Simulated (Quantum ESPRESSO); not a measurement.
# Magnetic state of Sm2O3 from several starts

A self-consistent run ends on one state, which hangs on the start. Several orders of Sm2O3 are started in Quantum ESPRESSO and their energies compared.

Method: PBE; plane waves with SSSP 1.3 efficiency PBE potentials, no spin-orbit coupling, in Quantum ESPRESSO 7.5.

Report form: the programs' logs are mostly left out.

### 1. The structure

The structure is trigonal, space group P-3m1 (No. 164). Conventional cell: a = 3.779 Å, b = 3.779 Å, c = 5.942 Å, α = 90.00°, β = 90.00°, γ = 120.00°. Sm has 7 O at 2.27 to 2.63 Å nearest. O has 4 Sm at 2.27 to 2.36 Å nearest. O has 6 Sm at 2.63 Å nearest. Farther neighbours and most contacts between anions are not listed.

Coordinates:

```cif
data_structure
_symmetry_space_group_name_H-M 'P-3m1'
_symmetry_Int_Tables_number 164
_cell_length_a 3.7787
_cell_length_b 3.7787
_cell_length_c 5.9423
_cell_angle_alpha 90.000
_cell_angle_beta 90.000
_cell_angle_gamma 120.000
_cell_volume 73.48
loop_
_atom_site_label
_atom_site_type_symbol
_atom_site_symmetry_multiplicity
_atom_site_Wyckoff_symbol
_atom_site_fract_x
_atom_site_fract_y
_atom_site_fract_z
_atom_site_occupancy
Sm1 Sm 2 d 0.66667 0.33333 0.75159 1
O1 O 2 d 0.66667 0.33333 0.35459 1
O2 O 1 a 0.00000 0.00000 0.00000 1
```

The cell comes from Materials Project 2023-11-01, a database of computed structures, and need not be the stable phase.

### 2. Run 1, typed as ferro ++

The signs are those of the starting moments on the seeded atoms, the atoms that are given a moment.

ASE passes magmoms on as starting_magnetization. pw.x reads values of 1 or more as Bohr magnetons; where all are smaller, it reads them as fractions of the valence charge.

File pw.py:

```python
from ase import Atoms
from ase.calculators.espresso import Espresso, EspressoProfile

atoms = Atoms(['Sm', 'Sm', 'O', 'O', 'O'],
    cell=[[3.77872254, 0.0, 0.0],
         [-1.88936127, 3.27246971, 0.0],
         [0.0, 0.0, 5.94231147]],
    scaled_positions=[[0.66666667, 0.33333333, 0.75159485],
         [0.33333333, 0.66666667, 0.24840515],
         [0.66666667, 0.33333333, 0.35458589],
         [0.33333333, 0.66666667, 0.64541411],
         [0.0, 0.0, 0.0]],
    pbc=True,
    magmoms=[5.0, 5.0, 0.0, 0.0, 0.0])
input_data = {
    'control': {'calculation': 'scf', 'prefix': 'pwscf', 'outdir': './tmp', 'disk_io': 'nowf', 'tprnfor': True, 'tstress': True},
    'system': {'ecutwfc': 55.0, 'ecutrho': 440.0, 'nbnd': 39, 'occupations': 'smearing', 'smearing': 'fd', 'degauss': 0.00367493, 'nspin': 2},
    'electrons': {'conv_thr': 1e-08, 'electron_maxstep': 150, 'mixing_beta': 0.3},
}
atoms.calc = Espresso(
    profile=EspressoProfile(command='mpirun -n 2 pw.x -nk 2', pseudo_dir='pseudo'),
    pseudopotentials={'O': 'O.pbe-n-kjpaw_psl.0.1.UPF', 'Sm': 'Sm.paw.z_16.atompaw.wentzcovitch.v1.2.upf'},
    input_data=input_data,
    kpts=(6, 6, 6),
    koffset=(0, 0, 0))
atoms.get_potential_energy()
energy = atoms.calc.results['free_energy']
print(f'free energy: {energy:.6f} eV')
print('site moments (muB):', atoms.get_magnetic_moments().round(3))
```

File espresso.pwi:

```
&CONTROL
   calculation      = 'scf'
   tstress          = .true.
   tprnfor          = .true.
   outdir           = './tmp'
   prefix           = 'pwscf'
   disk_io          = 'nowf'
   pseudo_dir       = 'pseudo'
/
&SYSTEM
   nbnd             = 39
   ecutwfc          = 55.0
   ecutrho          = 440.0
   occupations      = 'smearing'
   degauss          = 0.00367493
   smearing         = 'fd'
   nspin            = 2
   starting_magnetization(1) = 5.0
   starting_magnetization(2) = 0.0
   ntyp             = 2
   nat              = 5
   ibrav            = 0
/
&ELECTRONS
   electron_maxstep = 150
   conv_thr         = 1e-08
   mixing_beta      = 0.3
/
&IONS
/
&CELL
/
&FCP
/
&RISM
/
ATOMIC_SPECIES
Sm  150.36 Sm.paw.z_16.atompaw.wentzcovitch.v1.2.upf
O  15.999 O.pbe-n-kjpaw_psl.0.1.UPF

K_POINTS automatic
6 6 6  0 0 0

CELL_PARAMETERS angstrom
3.77872254000000 0.00000000000000 0.00000000000000
-1.88936127000000 3.27246971000000 0.00000000000000
0.00000000000000 0.00000000000000 5.94231147000000

ATOMIC_POSITIONS angstrom
Sm  1.8893612889 1.0908232258 4.4662106979  
Sm  -0.0000000189 2.1816464842 1.4761007721  
O  1.8893612889 1.0908232258 2.1070598012  
O  -0.0000000189 2.1816464842 3.8352516688  
O  0.0000000000 0.0000000000 0.0000000000
```

Run with:

```console
OMP_NUM_THREADS=1 python3 pw.py > pw.log
```

Wall time 5.2 min (2 MPI ranks of Intel Xeon Platinum 8559C (Emerald Rapids), shared host); peak memory 1.1 GiB; 10 min of CPU time.

Spin moment in the atom's sphere by atom:

```tsv
atom	spin moment in the atom's sphere (μB)
Sm1	4.93
Sm2	4.93
O3	-0.11
O4	-0.11
O5	-0.13
```

Numbers from this step:

- smearing term TS: 0.08953 eV
- pressure: 2.157 GPa
- magnetization: 10 μB
- absolute magnetization: 10.72 μB
- final state: ferromagnetic

### 3. Start 2: antiferro +−

pw.py, as its differences from that of step 2:

```diff
@@ -13,6 +13,6 @@
     pbc=True,
-    magmoms=[5.0, 5.0, 0.0, 0.0, 0.0])
+    magmoms=[5.0, -5.0, 0.0, 0.0, 0.0])
 input_data = {
     'control': {'calculation': 'scf', 'prefix': 'pwscf', 'outdir': './tmp', 'disk_io': 'nowf', 'tprnfor': True, 'tstress': True},
-    'system': {'ecutwfc': 55.0, 'ecutrho': 440.0, 'nbnd': 39, 'occupations': 'smearing', 'smearing': 'fd', 'degauss': 0.00367493, 'nspin': 2},
+    'system': {'ecutwfc': 55.0, 'ecutrho': 440.0, 'nbnd': 34, 'occupations': 'smearing', 'smearing': 'fd', 'degauss': 0.00367493, 'nspin': 2},
     'electrons': {'conv_thr': 1e-08, 'electron_maxstep': 150, 'mixing_beta': 0.3},
```

Run with:

```console
OMP_NUM_THREADS=1 python3 pw.py > pw.log
```

Elapsed: 5.1 min, on 2 MPI ranks; peak memory 1.1 GiB; 10 min of CPU time.

Spin moment in the atom's sphere by atom:

```tsv
atom	spin moment in the atom's sphere (μB)
Sm1	4.91
Sm2	-4.90
O3	0.05
O4	-0.06
O5	0.00
```

This step gave:

- smearing term TS: 0.1372 eV
- pressure: 2.755 GPa
- magnetization: 0.006 μB
- absolute magnetization: 10.43 μB
- final state: antiferromagnetic

### 4. Start 3: no spin polarisation

pw.py, as its differences from that of step 3:

```diff
@@ -12,7 +12,6 @@
          [0.0, 0.0, 0.0]],
-    pbc=True,
-    magmoms=[5.0, -5.0, 0.0, 0.0, 0.0])
+    pbc=True)
 input_data = {
     'control': {'calculation': 'scf', 'prefix': 'pwscf', 'outdir': './tmp', 'disk_io': 'nowf', 'tprnfor': True, 'tstress': True},
-    'system': {'ecutwfc': 55.0, 'ecutrho': 440.0, 'nbnd': 34, 'occupations': 'smearing', 'smearing': 'fd', 'degauss': 0.00367493, 'nspin': 2},
+    'system': {'ecutwfc': 55.0, 'ecutrho': 440.0, 'nbnd': 34, 'occupations': 'smearing', 'smearing': 'fd', 'degauss': 0.00367493},
     'electrons': {'conv_thr': 1e-08, 'electron_maxstep': 150, 'mixing_beta': 0.3},
@@ -28,2 +27 @@
 print(f'free energy: {energy:.6f} eV')
-print('site moments (muB):', atoms.get_magnetic_moments().round(3))
```

Run with:

```console
OMP_NUM_THREADS=1 python3 pw.py > pw.log
```

It took 1.8 min on 2 MPI ranks; peak memory 1 GiB; 3.6 min of CPU time.

Numbers from this step:

```
smearing term TS : 0.4223 eV
pressure         : -3.512 GPa
final state      : non-magnetic (no spin polarisation)
```

### 5. What a mistake does

One input was spoiled on purpose, to see how the program answers.

File pw.in:

```
&CONTROL
  calculation = 'scf'
  prefix = 'pwscf'
  outdir = './tmp'
  pseudo_dir = './pseudo'
  disk_io = 'nowf'
  tprnfor = .true.
  tstress = .true.
/
&SYSTEM
  ibrav = 0
  nat = 5
  ntyp = 2
  ecutwfc = 55
  ecutrho = 440
  nbnd = 39
  occupations = 'smearing'
  smearing = 'fd'
  degauss = 0.00367493
  nspin = 2
  starting_magnetization(1) = 0.3125
  starting_magnetization(2) = 0
/
&ELECTRONS
  conv_thr = 1d-08
  electron_maxstep = 60
  mixing_beta = 0.003
  mixing_ndim = 1
/
ATOMIC_SPECIES
Sm    150.3600 Sm.paw.z_16.atompaw.wentzcovitch.v1.2.upf
O      15.9990 O.pbe-n-kjpaw_psl.0.1.UPF
CELL_PARAMETERS angstrom
   3.7787225356    0.0000000000    0.0000000000
  -1.8893612678    3.2724697097    0.0000000000
   0.0000000000    0.0000000000    5.9423114700
ATOMIC_POSITIONS crystal
Sm      0.6666666700    0.3333333300    0.7515948500
Sm      0.3333333300    0.6666666700    0.2484051500
O       0.6666666700    0.3333333300    0.3545858900
O       0.3333333300    0.6666666700    0.6454141100
O       0.0000000000    0.0000000000    0.0000000000
K_POINTS automatic
6 6 6 0 0 0
```

Run with:

```console
OMP_NUM_THREADS=1 mpirun -n 2 pw.x -nk 2 -in pw.in > pw.out
```

Wall time 4 min (2 MPI ranks); peak memory 1 GiB.

Residual by cycle:

cycle, log10 residual and a bar from the least value:
```
        1        1.4 ##############################
        4        1.0 ##########################
        7        0.7 ########################
       11        0.3 ####################
       14        0.3 ####################
       17        0.2 ###################
       20        0.2 ###################
       23        0.2 ###################
       26        0.0 #################
       30       -0.6 ###########
       33       -0.6 ###########
       36       -1.9
```

The run was cut off at its time limit.

After 36 cycles the residual stands at 0.013.

The fault put into the input: mixing far too weak.

### 6. Energies of the orders

An order is kept where moments of 0.15 μB or more survive with the typed signs; meshes match where a doubled cell samples the same k points as the first cell.

Orders:

```tsv
start	final state	typed order kept	energy over the lowest (meV a seeded atom)	largest site moment (μB)	net moment (μB a cell of the first run)	mesh matched	CPU time (s)
ferro ++	ferromagnetic	yes	0	4.925	10	yes	626.5
antiferro +-	antiferromagnetic	yes	80.77	4.914	0.006017	yes	605.2
no spin polarisation	non-magnetic	-	4229	0	0	yes	216
```

### 7. Outcome

- lowest state found: ferromagnetic (from ferro ++)
- largest site moment: 4.93 μB
- next state with moments: antiferromagnetic, 80.8 meV a seeded atom higher
- state without moments: 4229 meV a seeded atom higher

In words: Forming the moments gains more than four times the spread of the orders, as local moments do. The smearing terms TS of the orders run from 45 to 69 meV a seeded atom, so the differences would change at a smaller width: an order with a larger TS is lowered more by the smearing. Only these 3 starts were compared; other wavevectors, canted and longer-period orders were not. Open 4f shells have many stationary orbital fillings, so the state need not be the lowest, and spin-only moments miss the orbital part. Without a U the 4f states are treated as itinerant, which they seldom are.

[Logs and program files are shortened in this print: banners, set-up blocks, solver, clock and traceback lines can be left out without a mark of their own.]

[Logs are printed without paths, hosts, clocks, repeated set-up lines and the standing remarks that a program may print on its own settings, such as how far it seeks lower states.]

[Hosts, paths, dates, database ids (printed as entryN), source tags and the programs' standing remarks are cut or masked in the printed files.]

[Where a cell is said to come from a database of computed structures, the database is the Materials Project.]
